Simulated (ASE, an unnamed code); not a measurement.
# ThTi2O6 (C2/m) (108 atoms): cost and accuracy of settings, part 2 of 3

One fixed geometry of ThTi2O6 (C2/m) (108 atoms) is solved on a ladder of settings. A setting counts as converged where the r.m.s. difference of forces stays under 1 % of the r.m.s. force.

unnamed code; Kohn-Sham DFT, PBE, norm-conserving pseudopotentials, plane waves.

The cell: 12 Th, 24 Ti and 72 O. The Brillouin zone is sampled at Γ only, in a cell whose shortest periodic width is 9 Å. No spin–orbit coupling is included.

So far. Step 4 (Cutoff 913 eV): Forces differ from the reference by 5.9 meV/Å r.m.s., 0.69 % of their size, within a tolerance of 1 %; the energy by +22 meV/atom and the pressure by -0.044 GPa.

### 5. Dispersion D3(BJ)

Semilocal functionals miss long-range dispersion, so a term for it is added. Such a term doesn't depend on the density, so the levels stay.

This step: Kohn-Sham DFT, PBE+D3(BJ), norm-conserving pseudopotentials, plane waves (unnamed code).

File input.yaml:

```yaml
crystal:
  lattice:
    - [9.822, 0.0, 0.0]
    - [0.0, 11.472, 0.0]
    - [-6.78784, 0.0, 12.32665]
  atoms:
    [... the 108 atom lines of step 2 ...]
kpoints:
  mp_grid: { grid: [1, 1, 1] }
hamiltonian:
  xc: pbe
  pseudopotentials: { kind: nc, accuracy: standard }
  dispersion: d3bj
scf:
  occupations: { method: fermi_dirac, width: 0.025 }
output:
  forces: true
  stress: true
  eigenvalues: true
```

The run is started by

```sh
> dft run input.yaml --threads 4 --pin off --max-ram 15872MiB --backend cpu --events-out ev --progress --plain --runs-dir out
```

Numbers of over 12 decimals in the logs are rounded to 6 here.

What it wrote:

```text
[...]
Crystal: 108 atoms, lattice volume = 1388.942 Å³
Basis set: ecut = 1142.878222 eV, 121763 PW (Γ), exchange–correlation on 240×256×320 points (8 copies of the dense FFT grid, shifted against one another)
Bands: 600, of which v1, the nominal top of the filled ones, is band 492 counted from 1 (491 counted from 0)
Symmetry: 1 space group operations
[...]
k-points: 1
[...]
SCF iter   1: F=—  HF=-128082.915301 eV  |F-HF|=—  |Δ(HF+E_count)|=         —  Δρ=9.96e-2  dr2=2.75e2  ethr=3.10e-3  ⟨swp⟩=6.0  Hψ=2349  notcnv=0  defer=10
[...]
SCF iter   6: F=—  HF=-128032.252651 eV  |F-HF|=—  |Δ(HF+E_count)|=   1.30e-1  Δρ=2.66e-3  dr2=8.80e-2  ethr=2.56e-5  ⟨swp⟩=5.0  Hψ=819  notcnv=0  defer=69
[...]
SCF iter  13: F=—  HF=-128032.288741 eV  |F-HF|=—  |Δ(HF+E_count)|=   3.76e-7  Δρ=3.13e-6  dr2=1.61e-7  ethr=1.56e-10  ⟨swp⟩=2.0  Hψ=821  notcnv=0  defer=69
SCF iter  14: F=-128032.288741 eV  HF=-128032.288741 eV  |F-HF|=9.79e-9  |Δ(HF+E_count)|=   1.23e-7  Δρ=1.21e-6  dr2=2.30e-8  ethr=1.02e-11  ⟨swp⟩=40.0  Hψ=5469  notcnv=0
SCF 1 converged in 14 iterations: F = -128032.288741 eV  dr2 = 2.30e-8
SCF converged after 14 iterations
Free energy (F): -128032.288741 eV
[...]
Internal energy: -128032.288741 eV  (E = F + TS)
E sigma→0 (E₀):  -128032.288741 eV
Fermi energy:    11.037179 eV
[...]
Σ components = -128032.288741   (vs F -128032.288741, Δ=0.00e0)
--- Forces (eV/Å), atoms counted from 1 ---
  atom   1  Th     0.17662378    -0.50697713    -0.27849517
  atom   2  Th     0.02728275     0.21485780    -0.23567410
  atom   3  Ti     1.37976052    -0.17871392     1.51566708
  atom   4  Ti     0.01901137    -0.53571216    -0.57226400
[...]
atom 108  O      1.27696891     0.35061952     1.63377819
  max |Σ_I F_I| component: 1.76e-5 eV/Å
--- Stress (GPa, compression-positive) ---
       -1.566687       0.027545       2.691934
        0.027545       1.502531      -0.040427
        2.691934      -0.040427       3.739908
  P = ⅓ Tr σ = 1.2253 GPa (12.253 kbar)
--- Band table (eV) ---
[...]
```

Wall time 87 s (4 threads of Intel Xeon Platinum 8488C (Sapphire Rapids), shared host); peak memory 7.7 GiB.

Forces differ from the reference by 5.8 meV/Å r.m.s., 0.68 % of their size; the pressure by -3.0 GPa.

### 6. Support functions medium

The cell is solved in localised support functions.

This step: Kohn-Sham DFT, PBE, norm-conserving pseudopotentials, localised support functions (medium) (unnamed code).

input.yaml, the sections that differ from step 5:

```yaml
hamiltonian:
  xc: pbe
  pseudopotentials: { kind: nc, accuracy: standard }
scf:
  occupations: { method: fermi_dirac, width: 0.025 }
  eigensolver: { kind: { support_functions: { accuracy: medium } } }
  max_iter: 150
# crystal, kpoints, output: as in step 5
```

What it wrote:

```text
Warning: scf.eigensolver.kind.support_functions: disabling space-group detection — the functions' gradient is summed over unrotated k-points, so no spatial operation reduces the k-mesh or symmetrises the density; time reversal is kept, so that k and −k are solved as one point where they differ and the mesh holds both, and exact exchange and, on two spinor components, a DFT+U term hold to it where the run has them: [...]
settings of this run that can trade accuracy for cost: scf.eigensolver.kind.support_functions [...]
Engine: dft, x86_64-unknown-linux-gnu
Pseudopotentials: kind: nc
Pseudopotential: Th, nc, valence charge 22, recommended cutoff 950 eV (normal), Th.nc.paw
Pseudopotential: Ti, nc, valence charge 12, recommended cutoff 1142.878222 eV (normal), Ti.nc.paw (PseudoDojo's, or run here from an input of PseudoDojo's; its table is named by hamiltonian.pseudopotentials.accuracy)
Pseudopotential: O, nc, valence charge 6, recommended cutoff 1142.878222 eV (normal), O.nc.paw (PseudoDojo's, or run here from an input of PseudoDojo's; its table is named by hamiltonian.pseudopotentials.accuracy)
[... 5 lines on functional and potentials left out ...]
Error: memory limit exceeded: the `scf loop` phase needs 15.26 GiB against the 14.40 GiB that it is held to where no share of the host's memory is typed; largest carriers: support functions 12.53 GiB, density mixer 1.02 GiB, ion tables 0.48 GiB, unmodelled-tail allowance 0.36 GiB, iteration grids 0.25 GiB; [...]
with nothing else changed it takes a maximum of at least 15.27 GiB under --max-ram-frac 0.88, with less than a tenth to spare, and one of 16.79 GiB under --max-ram-frac 0.94 leaves up to a tenth: with no share typed a phase like this one is refused past 0.8 of the host's memory or its container's limit; [...]
```

It took 5.8 s on 4 threads; peak memory 0.7 GiB.

The run ended with an error.

The program's message: “Error: memory limit exceeded: the `scf loop` phase needs 15.26 GiB against the 14.40 GiB that it is held to where no share of the host's memory is typed; largest carriers: support functions 12.53 GiB, …”

### 7. Support functions medium

After the refusal for memory the run is tried again with basis.xc_grid typed, in the hope of saving memory. Against the reference, the basis becomes support functions and the exchange-correlation grid changes.

input.yaml, as its differences from that of step 6:

```diff
@@ -20 +20,3 @@
   eigenvalues: true
+basis:
+  xc_grid: 1
```

What it wrote:

```text
Warning: scf.eigensolver.kind.support_functions: disabling space-group detection — the functions' gradient is summed over unrotated k-points, so no spatial operation reduces the k-mesh or symmetrises the density; time reversal is kept, so that k and −k are solved as one point where they differ and the mesh holds both, and exact exchange and, on two spinor components, a DFT+U term hold to it where the run has them: [...]
Warning: support functions under the default level of basis.xc_grid: at basis.xc_grid: 1 exchange and correlation are summed on fewer points, where forces can miss the bounds of the functions' level; take no difference of energies between a run at 1 and one at another level, and run at basis.xc_grid: [...]
settings of this run that can trade accuracy for cost: scf.eigensolver.kind.support_functions [...]
Engine: dft, x86_64-unknown-linux-gnu
Pseudopotentials: kind: nc
Pseudopotential: Th, nc, valence charge 22, recommended cutoff 950 eV (normal), Th.nc.paw
Pseudopotential: Ti, nc, valence charge 12, recommended cutoff 1142.878222 eV (normal), Ti.nc.paw (PseudoDojo's, or run here from an input of PseudoDojo's; its table is named by hamiltonian.pseudopotentials.accuracy)
Pseudopotential: O, nc, valence charge 6, recommended cutoff 1142.878222 eV (normal), O.nc.paw (PseudoDojo's, or run here from an input of PseudoDojo's; its table is named by hamiltonian.pseudopotentials.accuracy)
[... 5 lines on functional and potentials left out ...]
Error: memory limit exceeded: the `scf loop` phase needs 15.18 GiB against the 14.40 GiB that it is held to where no share of the host's memory is typed; largest carriers: support functions 12.53 GiB, density mixer 1.02 GiB, iteration grids 0.64 GiB, unmodelled-tail allowance 0.36 GiB, plane-wave basis 0.16 GiB; [...]
with nothing else changed it takes a maximum of at least 15.19 GiB under --max-ram-frac 0.88, with less than a tenth to spare, and one of 16.70 GiB under --max-ram-frac 0.93 leaves up to a tenth: with no share typed a phase like this one is refused past 0.8 of the host's memory or its container's limit; [...]
```

Elapsed: 5.8 s, on 4 threads; peak memory 0.7 GiB.

The run ended with an error.

The program's message: “Error: memory limit exceeded: the `scf loop` phase needs 15.18 GiB against the 14.40 GiB that it is held to where no share of the host's memory is typed; largest carriers: support functions 12.53 GiB, …”

### 8. Cutoff 1427 eV

A higher cutoff tests whether the basis of the reference is converged. It goes from 1142.88 to 1427 eV.

This step: Kohn-Sham DFT, PBE, norm-conserving pseudopotentials, plane waves (unnamed code).

input.yaml, the sections that differ from step 7:

```yaml
scf:
  occupations: { method: fermi_dirac, width: 0.025 }
basis:
  ecutwfc: "1427 eV"
# crystal, kpoints, hamiltonian, output: as in step 7
```

What it wrote:

```text
[...]
Crystal: 108 atoms, lattice volume = 1388.942 Å³
Basis set: ecut = 1427 eV, 169959 PW (Γ), exchange–correlation on 250×288×360 points (8 copies of the dense FFT grid, shifted against one another)
Bands: 600, of which v1, the nominal top of the filled ones, is band 492 counted from 1 (491 counted from 0)
Symmetry: 1 space group operations
[...]
k-points: 1
[...]
SCF iter   1: F=—  HF=-128058.079798 eV  |F-HF|=—  |Δ(HF+E_count)|=         —  Δρ=9.96e-2  dr2=2.75e2  ethr=3.10e-3  ⟨swp⟩=7.0  Hψ=2440  notcnv=0  defer=3
[...]
SCF iter   6: F=—  HF=-128007.430721 eV  |F-HF|=—  |Δ(HF+E_count)|=   1.30e-1  Δρ=2.67e-3  dr2=8.80e-2  ethr=2.56e-5  ⟨swp⟩=4.0  Hψ=818  notcnv=0  defer=69
[...]
SCF iter  13: F=—  HF=-128007.461294 eV  |F-HF|=—  |Δ(HF+E_count)|=   3.54e-7  Δρ=3.41e-6  dr2=1.86e-7  ethr=1.71e-10  ⟨swp⟩=2.0  Hψ=825  notcnv=0  defer=69
SCF iter  14: F=-128007.461294 eV  HF=-128007.461294 eV  |F-HF|=8.43e-9  |Δ(HF+E_count)|=   1.14e-7  Δρ=1.44e-6  dr2=3.00e-8  ethr=1.02e-11  ⟨swp⟩=39.0  Hψ=6028  notcnv=0
SCF 1 converged in 14 iterations: F = -128007.461294 eV  dr2 = 3.00e-8
SCF converged after 14 iterations
Free energy (F): -128007.461294 eV
[...]
Internal energy: -128007.461294 eV  (E = F + TS)
E sigma→0 (E₀):  -128007.461294 eV
Fermi energy:    11.037170 eV
[...]
Σ components = -128007.461294   (vs F -128007.461294, Δ=0.00e0)
--- Forces (eV/Å), atoms counted from 1 ---
  atom   1  Th     0.17615201    -0.50711896    -0.27866102
  atom   2  Th     0.02762763     0.21425302    -0.23655353
  atom   3  Ti     1.36415734    -0.17880881     1.51446284
  atom   4  Ti     0.03683666    -0.53531761    -0.57099831
[...]
atom 108  O      1.28187479     0.35088195     1.63524599
  max |Σ_I F_I| component: 1.05e-5 eV/Å
--- Stress (GPa, compression-positive) ---
        1.466499       0.027558       2.642630
        0.027558       4.564408      -0.040495
        2.642630      -0.040495       6.658818
  P = ⅓ Tr σ = 4.2299 GPa (42.299 kbar)
--- Band table (eV) ---
[...]
```

Run time: 2.7 min. Hardware: 4 threads; peak memory 10 GiB; 10 min of CPU time.

Forces differ from the reference by 0.033 meV/Å r.m.s., 0.0039 % of their size, well within a tolerance of 1 %; the energy by -0.26 meV/atom.

Runs without a result: support functions medium (refused); support functions medium (refused).

### 9. The ladder side by side

Differences are against the plane-wave reference (Kohn-Sham DFT, PBE, norm-conserving pseudopotentials, plane waves), whose r.m.s. force component is 0.845 eV/Å. Energies are set beside the reference only for runs with its functional, potentials and electron count. The program adds a Pulay correction for the finite basis to its stress, so pressure follows the cutoff otherwise than in a code without one. Times are for 4 threads of Intel Xeon Platinum 8488C (Sapphire Rapids), shared host. The reference's time includes the DOS and grids, which some other runs skip.

```
              run  Δ force, r.m.s. (meV/Å)  share of r.m.s. force (%)  Δ energy (meV/atom)  Δ pressure (GPa)  Δ gap (eV)  cycles     time  host memory (GiB)
        reference                        -                          -                    -                 -           -      14  2.5 min                8.0
    cutoff 685 eV                     85.1                       10.1                  510             0.145      0.0813      13     41 s                4.0
    cutoff 913 eV                     5.87                      0.695                 22.0           -0.0443      0.0042      14     61 s                5.7
dispersion D3(BJ)                     5.77                      0.684                    -             -3.00           0      14     87 s                7.7
   cutoff 1427 eV                    0.033                     0.0039               -0.256           -1.0e-4     -1.0e-4      14  2.7 min                 10
```

[end of part 2 of 3]

[Logs are printed without paths, hosts, clocks, repeated set-up lines and the standing remarks that a program may print on its own settings, such as how far it seeks lower states.]

[Hosts, paths, dates, database ids (printed as entryN), source tags and the programs' standing remarks are cut or masked in the printed files.]
